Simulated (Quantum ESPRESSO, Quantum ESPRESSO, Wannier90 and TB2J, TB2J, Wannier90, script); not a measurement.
# FeO: do exchange couplings predict the energies of magnetic orders?

How well do couplings taken about one state of FeO predict the energy of another order?

Main program and level: Quantum ESPRESSO, Wannier90 and TB2J; PBE with U = 4.5 eV on Fe, plane waves, collinear spins.

Most raw output is cut from this account.

## Step 1: Set-up

The structure is trigonal, space group R-3m (No. 166). Conventional cell: a = 3.038 Å, b = 3.038 Å, c = 7.559 Å, α = 90.00°, β = 90.00°, γ = 120.00°. Fe has 6 O at 2.16 Å nearest. Nearest to O lie 6 Fe at 2.16 Å. Farther neighbours and most contacts between anions are not listed.

As a file:

```cif
data_structure
_symmetry_space_group_name_H-M 'P 1'
_symmetry_Int_Tables_number 1
_cell_length_a 3.0699
_cell_length_b 3.0699
_cell_length_c 3.0699
_cell_angle_alpha 59.307
_cell_angle_beta 59.307
_cell_angle_gamma 59.307
_cell_volume 20.13
loop_
_atom_site_label
_atom_site_type_symbol
_atom_site_fract_x
_atom_site_fract_y
_atom_site_fract_z
_atom_site_occupancy
Fe1 Fe 0.00000 0.00000 0.00000 1
O2 O 0.50000 0.50000 0.50000 1
```

The cell is taken from the Crystallography Open Database. 

## Step 2: Self-consistent run

Isotropic couplings come from the two spin channels of a collinear state, so this run has no spin–orbit coupling. It also sets the energy scale for the windows.

Starting order: parallel moments.

Input file scf.in:

```
&control
  calculation = 'scf', prefix = 'w', outdir = './tmp', pseudo_dir = './pseudo'
/
&system
  ibrav = 0, nat = 2, ntyp = 2
  ecutwfc = 77
  occupations = 'smearing', smearing = 'fd', degauss = 0.003675
  nbnd = 17
  nspin = 2
  starting_magnetization(1) = 0.375
/
&electrons
  conv_thr = 1e-09, mixing_beta = 0.4, mixing_mode = 'plain', electron_maxstep = 100
/
CELL_PARAMETERS angstrom
 1.51882090 0.87689166 2.51957728
 -1.51882090 0.87689166 2.51957728
 0.00000000 -1.75378331 2.51957728
ATOMIC_SPECIES
 Fe 1.0 Fe.upf
 O 1.0 O.upf
ATOMIC_POSITIONS crystal
 Fe 0.00000000 0.00000000 0.00000000
 O 0.50000000 0.50000000 0.50000000
K_POINTS automatic
 8 8 8 0 0 0
HUBBARD ortho-atomic
 U Fe-3d 4.5
```

Run with:

```console
$ OMP_NUM_THREADS=1 mpirun -n 4 pw.x -nk 4 -in scf.in > scf.out
```

Run time: 12 s. Hardware: 4 MPI ranks of Intel Xeon Platinum 8559C (Emerald Rapids), shared host.

Numbers from this step:

- Fermi energy: 15.05 eV
- magnetization: 4 μB
- absolute magnetization: 4.03 μB

Spin moment in the sphere by atom:

```csv
atom,spin moment in the sphere (μB)
Fe1,3.56
O2,0.23
```

The run ends ferromagnetic, in the typed pattern.

## Step 3: States on the Wannier mesh

This interface needs every point of a uniform mesh, without symmetry, and many empty states for the outer window.

Input file nscf.in:

```
&control
  calculation = 'nscf', prefix = 'w', outdir = './tmp', pseudo_dir = './pseudo', verbosity = 'low'
/
&system
  ibrav = 0, nat = 2, ntyp = 2
  ecutwfc = 77
  occupations = 'smearing', smearing = 'fd', degauss = 0.003675
  nbnd = 21
  nspin = 2
  starting_magnetization(1) = 0.375
  nosym = .true., noinv = .true.
/
&electrons
  conv_thr = 1e-09, mixing_beta = 0.4, mixing_mode = 'plain', electron_maxstep = 100, diago_full_acc = .true.
/
CELL_PARAMETERS angstrom
 1.51882090 0.87689166 2.51957728
 -1.51882090 0.87689166 2.51957728
 0.00000000 -1.75378331 2.51957728
ATOMIC_SPECIES
 Fe 1.0 Fe.upf
 O 1.0 O.upf
ATOMIC_POSITIONS crystal
 Fe 0.00000000 0.00000000 0.00000000
 O 0.50000000 0.50000000 0.50000000
K_POINTS crystal
216
 0.0000000000 0.0000000000 0.0000000000 0.00462963
 0.0000000000 0.0000000000 0.1666666667 0.00462963
 0.0000000000 0.0000000000 0.3333333333 0.00462963
 ... (the rest of the uniform mesh)
HUBBARD ortho-atomic
 U Fe-3d 4.5
```

Run with:

```console
$ OMP_NUM_THREADS=1 mpirun -n 4 pw.x -nk 4 -in nscf.in > nscf.out
```

Run time: 22 s. Hardware: 4 MPI ranks.

## Step 4: The interface to Wannier90, spin up

Overlaps and projections are written for Wannier90; the same call with spin_component = 'down' serves the other channel.

Input file pw2wan.in:

```
&inputpp
  outdir = './tmp', prefix = 'w', seedname = 'w_up'
  write_mmn = .true., write_amn = .true., spin_component = 'up'
/
```

Run with:

```console
$ OMP_NUM_THREADS=1 mpirun -n 4 pw2wannier90.x -in pw2wan.in > pw2wannier90_up.out
```

Wall time 7.9 s (4 MPI ranks); 30 s of CPU time.

## Step 5: Wannier90, spin up

Wannier90 first disentangles the subspace, then fixes the gauge.

Input file w_up.win:

```
num_wann = 10
num_bands = 17
exclude_bands = 1-4
dis_win_max = 35.02
dis_froz_max = 18.05
dis_num_iter = 200
dis_conv_tol = 1e-7
dis_mix_ratio = 0.8
num_iter = 100
conv_tol = 1e-6
conv_window = 4
num_print_cycles = 50
guiding_centres = true
write_hr = true
write_xyz = true
begin projections
f=0.000000,0.000000,0.000000:s;d
f=0.500000,0.500000,0.500000:s;p
end projections
begin unit_cell_cart
ang
 1.51882090 0.87689166 2.51957728
 -1.51882090 0.87689166 2.51957728
 0.00000000 -1.75378331 2.51957728
end unit_cell_cart
begin atoms_frac
Fe 0.00000000 0.00000000 0.00000000
O 0.50000000 0.50000000 0.50000000
end atoms_frac
mp_grid = 6 6 6
begin kpoints
 0.0000000000 0.0000000000 0.0000000000
 0.0000000000 0.0000000000 0.1666666667
 0.0000000000 0.0000000000 0.3333333333
 ... (the rest of the uniform mesh)
end kpoints
```

Run with:

```console
$ OMP_NUM_THREADS=1 mpirun -n 4 wannier90.x w_up > wannier90_up.out
```

This step gave:

- gauge-invariant spread: 6.157 Å²
- diagonal spread: 0 Å²
- off-diagonal spread: 1.019 Å²
- total spread: 7.176 Å²

Interpolated by postw90 (geninterp) along a path through the zone, the model misses the run's bands near the Fermi energy by 35 meV r.m.s. (81 meV at most).

## Step 6: Subspace and localisation, spin down

w_dn.win is the same file as w_up.win; the overlaps are those of the other spin channel.

Run with:

```console
$ OMP_NUM_THREADS=1 mpirun -n 4 wannier90.x w_dn > wannier90_dn.out
```

Read from the output:

| Quantity | Value |
| --- | --- |
| gauge-invariant spread | 6.808 Å² |
| diagonal spread | 8.70e-8 Å² |
| off-diagonal spread | 1.148 Å² |
| total spread | 7.956 Å² |

Interpolated by postw90 (geninterp) along a path through the zone, the model misses the run's bands near the Fermi energy by 7.8 meV r.m.s. (44 meV at most).

## Step 7: Couplings by TB2J, mesh 9×9×9

TB2J builds Green's functions from the two spin models and rotates the on-site exchange splitting of each magnetic atom.

Run with:

```console
$ OMP_NUM_THREADS=1 wann2J.py --posfile POSCAR --efermi 15.0482 --kmesh 9 9 9 --elements Fe --prefix_up w_up --prefix_down w_dn --emin -22.2 --nz 60 --rcut 8 --np 1 --output_path TB2J_results > tb2j.out
```

The first shells (meV; mean, least and largest); the sums below use all pairs:

```csv
pair,distance (Å),pairs,mean,least,largest
Fe-Fe,3.038,6,6.03,6.03,6.03
Fe-Fe,3.070,6,5.38,5.38,5.38
Fe-Fe,4.319,6,-4.31,-4.39,-4.16
Fe-Fe,5.261,6,-0.0224,-0.0228,-0.0215
Fe-Fe,5.280,12,-0.00697,-0.0078,-0.0064
Fe-Fe,5.336,6,-0.0132,-0.0132,-0.0131
Fe-Fe,6.075,6,-0.150,-0.153,-0.148
Fe-Fe,6.140,6,-0.162,-0.164,-0.161
```

## Step 8: Order with parallel moments +

Each order is converged on its own, with no rigid moments, to test what the couplings predict.

Input file order.in:

```
&control
  calculation = 'scf', prefix = 'w', outdir = './tmp', pseudo_dir = './pseudo'
/
&system
  ibrav = 0, nat = 2, ntyp = 2
  ecutwfc = 77
  occupations = 'smearing', smearing = 'fd', degauss = 0.003675
  nspin = 2
  starting_magnetization(1) = 0.375
/
&electrons
  conv_thr = 1e-07, mixing_beta = 0.25, mixing_mode = 'local-TF', electron_maxstep = 100
/
CELL_PARAMETERS angstrom
 1.51882090 0.87689166 2.51957728
 -1.51882090 0.87689166 2.51957728
 0.00000000 -1.75378331 2.51957728
ATOMIC_SPECIES
 Fe 1.0 Fe.upf
 O 1.0 O.upf
ATOMIC_POSITIONS crystal
 Fe 0.00000000 0.00000000 0.00000000
 O 0.50000000 0.50000000 0.50000000
K_POINTS automatic
 12 12 12 0 0 0
HUBBARD ortho-atomic
 U Fe-3d 4.5
```

Run with:

```console
$ OMP_NUM_THREADS=1 mpirun -n 4 pw.x -nk 4 -in order.in > order.out
```

It took 26 s on 4 MPI ranks; 1.7 min of CPU time.

The typed signs were kept, and the largest moment is 3.56 μB.

## Step 9: Order antiferro q=(1/2,1/2,1/2) +−

The next order is run with the same settings on a mesh of roughly like spacing.

Input file order.in:

```
&control
  calculation = 'scf', prefix = 'w', outdir = './tmp', pseudo_dir = './pseudo'
/
&system
  ibrav = 0, nat = 4, ntyp = 3
  ecutwfc = 77
  occupations = 'smearing', smearing = 'fd', degauss = 0.003675
  nspin = 2
  starting_magnetization(1) = 0.375
  starting_magnetization(2) = -0.375
/
&electrons
  conv_thr = 1e-07, mixing_beta = 0.25, mixing_mode = 'local-TF', electron_maxstep = 100
/
CELL_PARAMETERS angstrom
 3.03764180 1.75378331 5.03915457
 0.00000000 1.75378331 5.03915457
 1.51882090 -0.87689166 5.03915457
ATOMIC_SPECIES
 Fe1 1.0 Fe.upf
 Fe2 1.0 Fe.upf
 O 1.0 O.upf
ATOMIC_POSITIONS crystal
 Fe1 0.00000000 0.00000000 0.00000000
 Fe2 0.50000000 0.00000000 0.00000000
 O 0.75000000 0.50000000 0.50000000
 O 0.25000000 0.50000000 0.50000000
K_POINTS automatic
 12 12 12 0 0 0
HUBBARD ortho-atomic
 U Fe1-3d 4.5
 U Fe2-3d 4.5
```

It took 5.5 min on 4 MPI ranks.

The typed signs were kept, and the largest moment is 3.47 μB.

## Step 10: Order antiferro q=(0,1/2,1/2) +−

This run holds the same structure in another cell (a 6.140 → 3.070 Å, b 5.336 → 6.140 Å, α 33.1 → 29.7°, β 29.7 → 54.0°, γ 29.7 → 59.3°).

order.in, as its differences from that of step 9:

```diff
@@ -15,5 +15,5 @@
 CELL_PARAMETERS angstrom
- 3.03764180 1.75378331 5.03915457
- 0.00000000 1.75378331 5.03915457
- 1.51882090 -0.87689166 5.03915457
+ 1.51882090 0.87689166 2.51957728
+ -3.03764180 1.75378331 5.03915457
+ -1.51882090 -0.87689166 5.03915457
 ATOMIC_SPECIES
@@ -24,5 +24,5 @@
  Fe1 0.00000000 0.00000000 0.00000000
- Fe2 0.50000000 0.00000000 0.00000000
- O 0.75000000 0.50000000 0.50000000
- O 0.25000000 0.50000000 0.50000000
+ Fe2 0.00000000 0.50000000 0.00000000
+ O 0.50000000 0.00000000 0.50000000
+ O 0.50000000 0.50000000 0.50000000
 K_POINTS automatic
```

Elapsed: 18 min, on 4 MPI ranks.

The typed signs were kept, and the largest moment is 3.49 μB.

## Step 11: Prediction against energy

With E = −Σ J e·e over ordered pairs, the couplings give each order's energy by summing J times the product of the signs. Wavevectors q are fractions of the reciprocal vectors of the primitive cell. Both columns are counted from the first order, in meV a magnetic atom.

```csv
order,largest moment (μB),self-consistent,from the couplings
ferro +,3.56,0.0,0.0
"antiferro q=(1/2,1/2,1/2) +−",3.47,-131.6,11.5
"antiferro q=(0,1/2,1/2) +−",3.49,-58.8,89.2
```

## Step 12: Summary of results

```yaml
energy_of_antiferro_q_1_over_2_1_over_2_1_over_2_above_the_first_order: -131.6 meV self-consistent, 11.5 meV from the couplings
energy_of_antiferro_q_0_1_over_2_1_over_2_above_the_first_order: -58.8 meV self-consistent, 89.2 meV from the couplings
```

**Reading.** For antiferro q=(1/2,1/2,1/2) +− the couplings predict 11.5 meV and the self-consistent runs give -131.6 meV, the opposite sign. For antiferro q=(0,1/2,1/2) +− the couplings predict 89.2 meV and the self-consistent runs give -58.8 meV, the opposite sign. Of the orders run, antiferro q=(1/2,1/2,1/2) +− lies lowest, which the couplings don't find. The couplings were taken on one mesh alone. The couplings reach to 7.6 Å, describe small rotations about one state, and rest on the on-site splitting alone; TB2J also has known faults with misplaced Wannier centres. Other orders than these were not tried.

[Logs and program files are shortened in this print: banners, set-up blocks, solver, clock and traceback lines can be left out without a mark of their own.]

[Logs are printed without paths, hosts, clocks, repeated set-up lines and the standing remarks that a program may print on its own settings, such as how far it seeks lower states.]

[Hosts, paths, dates, database ids (printed as entryN), source tags and the programs' standing remarks are cut or masked in the printed files.]

[Where a cell is said to come from a database of computed structures, the database is the Materials Project.]

[Lattice constants of own cells that a recipe calls measured were typed without a cited source.]

[This study's Quantum ESPRESSO runs used version 7.5.]
